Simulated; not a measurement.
## HfRu (Pm-3m): heat capacity C_V against temperature, fitted and tested on a withheld row

System: HfRu (Pm-3m), 1 Hf and 1 Ru in the cell. Cell as run: a = 3.209, b = 3.209, c = 3.209 Å, angles 90.0, 90.0, 90.0°, 2 atoms. From the study “Lattice dynamics of HfRu (Pm-3m)”.

Method: DFT PBEsol, scalar-relativistic, plane waves, PAW; PAW set soft_1. Settings shared by all rows: cutoff 420 eV, 16×16×16 k-mesh, 4×4×4 q-mesh, Methfessel-Paxton occupations, smearing width 0.2 eV, PAW set soft 1. Spin-orbit coupling is left out, which can matter for the heavy elements here. These are harmonic frequencies at zero temperature: anharmonic shifts, linewidths and thermal expansion are left out.

Harmonic thermodynamic functions per atom, from the density of states. Interpolated from a 4×4×4 q mesh.

Computed values, one withheld:

```tsv
temperature (K)	heat capacity C_V (J/mol-atom/K)
0	0.00
50	6.63
100	16.49
200	22.32
300	23.73
400	?
500	24.49
600	24.63
700	24.71
800	24.76
900	24.80
1000	24.83
```

What heat capacity C_V should the row at temperature = 400 K hold? Fit a suitable law to the other rows.

**Law.** At high temperature the harmonic heat capacity approaches 3R as C_V = 3R (1 − Θ²/20T² + b/T⁴), a parabola in 1/T², with Θ the second-moment Debye temperature. Only rows above 0.85 × 3R are used. In symbols, C_V = c0 + c1 w + c2 w², w = 10⁴/T², with heat capacity C_V in J/mol-atom/K.

**Fit.** Least squares on 8 rows gives c0 = 24.9378, c1 = -11.2163 and c2 = 2.9846.

```tsv
temperature (K)	w	computed	fit	computed − fit
200	0.25	22.32	22.320	0.000
300	0.11111	23.73	23.728	0.002
500	0.04	24.49	24.494	-0.004
600	0.027778	24.63	24.629	0.001
700	0.020408	24.71	24.710	0.000
800	0.015625	24.76	24.763	-0.003
900	0.012346	24.80	24.800	0.000
1000	0.01	24.83	24.826	0.004
```

The intercept, 24.94, stands against 3R = 24.94 J/(mol K). From the linear term, Θ = √(−20 × 10⁴ c1 / c0) = 300 K.

**Prediction.** At temperature = 400 K, w = 0.0625, so the law predicts 24.248 J/mol-atom/K. The computed value is 24.25 J/mol-atom/K, within one unit of its last digit of the prediction. The row lies between fitted rows, so this is an interpolation. The miss is of the size of the rounding of the printed values.

The run (DFPT phonons, PBEsol, HfRu, 2 atoms, k-mesh 16×16×16, cutoff 420 eV, q-mesh 4×4×4) took 17 min on 4 threads of Arm Neoverse V1, shared host.

[Logs are printed without paths, hosts, clocks, repeated set-up lines and the standing remarks that a program may print on its own settings, such as how far it seeks lower states.]

[Hosts, paths, dates, database ids (printed as entryN), source tags and the programs' standing remarks are cut or masked in the printed files.]
